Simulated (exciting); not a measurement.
# I L₃-edge absorption of TlI, all-electron BSE, part 2 of 2

Aim: the I L₃ absorption edge of TlI with the electron–hole interaction treated explicitly, and what each term of the kernel does.

exciting sodium; X-ray absorption, core-level Bethe-Salpeter equation, exchange and statically screened direct term, Tamm-Dancoff, all-electron LAPW+lo LDA.

So far. Step 8 (Local-field cutoff): Wall time by task: xsgeneigvec 10 s, screen 33 s, scrcoulint 79 s, exccoulint 4.1 min, bse 3.7 min. Step 9 (Ground state with other settings): Against the second ground state the total energy moves by 10532 meV an atom and the gap by -0.24 eV.

The database entry behind the starting cell differs from later determinations by our own check (0.1 to 0.3 % short, probably kX units), so it need not match the best structure at ambient conditions.

## 10. Another input

In this try the input is made faulty on purpose, to show what that does.

The input, input.xml:

```
<input>
  <title>TlI</title>
  <structure speciespath="." autormt="false" epslat="1.0e-5">
    <crystal>
      <basevect>7.9330702697 0.0000000000 0.0000000000</basevect>
      <basevect>0.0000000000 7.9330702697 0.0000000000</basevect>
      <basevect>0.0000000000 0.0000000000 7.9330702697</basevect>
    </crystal>
    <species speciesfile="Tl.xml" rmt="2.300">
      <atom coord="0.0000000000 0.0000000000 0.0000000000"/>
    </species>
    <species speciesfile="I.xml" rmt="2.300">
      <atom coord="0.5000000000 0.5000000000 0.5000000000"/>
    </species>
  </structure>
  <groundstate do="skip" xctype="LDA_PW" ngridk="4 4 4" rgkmax="4.5" gmaxvr="14" nempty="8" swidth="0.001" maxscl="100" epsengy="1e-5"/>
  <xs xstype="BSE" ngridk="4 4 4" ngridq="4 4 4" vkloff="0.097 0.273 0.493" rgkmax="4.5" nempty="31" gqmax="3" lmaxapwwf="5" lmaxemat="3" broad="0.05659" tevout="true">
    <energywindow intv="163.840 165.457" points="439"/>
    <screening screentype="full" nempty="53"/>
    <BSE xas="true" xasspecies="2" xasatom="1" xasedge="L3" bsetype="singlet" nstlxas="1 27"/>
    <qpointset>
      <qpoint>0 0 0</qpoint>
    </qpointset>
    <plan>
      <doonly task="xsgeneigvec"/>
      <doonly task="writepmatxs"/>
      <doonly task="scrgeneigvec"/>
      <doonly task="scrwritepmat"/>
      <doonly task="screen"/>
      <doonly task="scrcoulint"/>
    </plan>
  </xs>
</input>
```

The input, input.xml for the exchange start (cutoff and plan only):

```
  gqmax="2"
  <plan>
    <doonly task="exccoulint"/>
  </plan>
```

The input, input.xml for the last start (plan only):

```
  <plan>
    <doonly task="bse"/>
  </plan>
```

The run is started by

```console
$ OMP_NUM_THREADS=1 mpirun -n 4 exciting
$ OMP_NUM_THREADS=1 mpirun -n 4 exciting
$ OMP_NUM_THREADS=4 exciting
```

Numbers of over 12 decimals in the logs are rounded to 6 here.

The log of the run:

```text
| EXCITING SODIUM started for task xsgeneigvec ( 301)                          =
One-shot GS runs for BSE calculations
One-shot GS runs for k+qmt/2 grids
Info(xsgeneigvec): Generating eigenvectors for Q-point      1
Info(xsgeneigvec): Generation of eigenvectors finished
| EXCITING SODIUM started for task writepmatxs ( 320)                          =
Info(writepmatxs): Momentum matrix elements finished
| EXCITING SODIUM started for task scrgeneigvec ( 401)                         =
One-shot GS runs for BSE calculations
One-shot GS runs for k+qmt/2 grids
[...]
Info(setup_bse_block): Setting up RR part of hamiltonian
Info(setup_bse_block): Singlet spin state
Info(bse): Diagonalizing RR Hamiltonian (TDA)
Info(bse): Invoking Lapack routine ZHEEVR
      6912 eigen solutions found in the interval:
         i1=       1 i2=    6912
Info(bse): Writing excition energies and oscillator strengths to text file.
Info(makespectrum_dist): Making spectrum using formula for coupling with time reversed AR basis.
Info(makespectrum_dist): Using formalism for vanishing momentum transfer.
Info(writederived): Writing quantities derived from the macroscopic dielectric function.
Info(bselauncher): Spectrum finished for iqmt=  1
Info(bselauncher): All done for BSE type singlet
```

Wall time 24 min (4 MPI ranks of Arm Neoverse N1, shared host).

Wall time by task: xsgeneigvec 8.9 s, writepmatxs 15 s, scrgeneigvec 3.8 s, scrwritepmat 4.3 s, screen 2 min, scrcoulint 5.2 min, exccoulint 12 min, bse 3.8 min.

The input has a fault: the basis cutoff rgkmax is far too low. The spectrum differs from the singlet run by 13 % r.m.s. The highest maximum lies at 7.0 eV (0.86), against 7.4 eV (1.00). The first bright state moves from 0.16 to -0.51 eV. The lowest bare transition of this run lies at -0.47 eV, against 0.26. A small basis shifts bands and core levels against each other.

```csv
E (eV),first run,this run
-9.0,0.03,0.02
-8.0,0.03,0.03
-7.0,0.03,0.03
-6.0,0.04,0.04
-5.0,0.05,0.04
-4.0,0.06,0.05
-3.0,0.07,0.07
-2.0,0.09,0.10
-1.0,0.13,0.14
0.0,0.20,0.20
1.0,0.27,0.25
2.0,0.32,0.29
3.0,0.40,0.37
4.0,0.52,0.50
5.0,0.67,0.62
6.0,0.82,0.78
7.0,0.99,0.86
8.0,0.97,0.82
9.0,0.92,0.78
10.0,0.89,0.76
11.0,0.87,0.74
12.0,0.85,0.71
13.0,0.83,0.70
14.0,0.83,0.70
15.0,0.81,0.70
16.0,0.76,0.67
17.0,0.70,0.63
18.0,0.65,0.61
```

## 11. The levels of theory side by side

| level | curve passes 0.15 (eV) | highest maximum (eV) | its height |
| --- | --- | --- | --- |
| IP | 1.1 | 15.9 | 0.92 |
| RPA | 1.1 | 15.9 | 0.92 |
| direct only | -0.7 | 7.4 | 1.00 |
| singlet | -0.7 | 7.4 | 1.00 |

```csv
E (eV),IP,RPA,direct only,singlet
-8.0,0.02,0.02,0.03,0.03
-7.0,0.02,0.02,0.03,0.03
-6.0,0.03,0.03,0.04,0.04
-5.0,0.03,0.03,0.05,0.05
-4.0,0.04,0.04,0.06,0.06
-3.0,0.05,0.05,0.07,0.07
-2.0,0.06,0.06,0.09,0.09
-1.0,0.07,0.07,0.13,0.13
0.0,0.10,0.10,0.20,0.20
1.0,0.14,0.14,0.27,0.27
2.0,0.19,0.19,0.32,0.32
3.0,0.22,0.22,0.40,0.40
4.0,0.27,0.27,0.52,0.52
5.0,0.35,0.35,0.67,0.67
6.0,0.47,0.47,0.82,0.82
7.0,0.60,0.60,0.99,0.99
8.0,0.74,0.74,0.97,0.97
9.0,0.81,0.81,0.92,0.92
10.0,0.84,0.84,0.89,0.89
11.0,0.87,0.87,0.87,0.87
12.0,0.88,0.88,0.85,0.85
13.0,0.87,0.87,0.83,0.83
14.0,0.87,0.87,0.83,0.83
15.0,0.90,0.90,0.81,0.81
16.0,0.92,0.92,0.76,0.76
17.0,0.89,0.89,0.70,0.70
18.0,0.84,0.84,0.65,0.65
```

## 12. What came out

```yaml
absorber_and_edge: I L₃, atom 2
surroundings: 8 Tl at 3.64 Å (cubic, site symmetry m-3m)
first_bright_state: 0.16 eV from the Kohn–Sham onset, on this mesh
highest_maximum: 7.4 eV
cost_of_the_bse_run: 26 min on 4 MPI ranks of Arm Neoverse N1, shared host; the last task ran on as many threads
```

Is a core exciton bound? Undecided on this mesh: the first bright state (over 5 % of the brightest) lies at 0.16 eV from the Kohn–Sham onset and at -0.10 eV from the lowest bare transition of its own mesh; weaker or dark states reach down to -0.06 eV. Exchange alone changes the independent-particle spectrum by 0.0 % r.m.s. Leaving exchange out of the full kernel changes the spectrum by 0.0 % r.m.s. Binding energies aren't converged on 64 k points, and fine structure above the first lines is partly noise of the mesh. Exchange and the short-range direct term aren't converged in the kernel cutoff. The zero comes from the unshifted 4×4×4 ground-state mesh; it is exact only where the band minimum lies on that mesh. The conduction states carry no spin here, so the exchange coupling to the spinor core hole is only partly held. This core level is treated alone, with no coupling to its spin–orbit partner. The Kohn–Sham onset, 4471 eV, is no photon energy (tabulated edge of the element: 4557 eV): the scale needs a rigid shift. Bands and screening come from semilocal DFT, whose small gap overscreens. Vibrations and energy-dependent lifetimes are left out. The structure is a published determination, not relaxed.

[Banner, clock and machine lines of the logs are left out without a mark of their own.]

[Logs are printed without paths, hosts, clocks, repeated set-up lines and the standing remarks that a program may print on its own settings, such as how far it seeks lower states.]

[Hosts, paths, dates, database ids (printed as entryN), source tags and the programs' standing remarks are cut or masked in the printed files.]
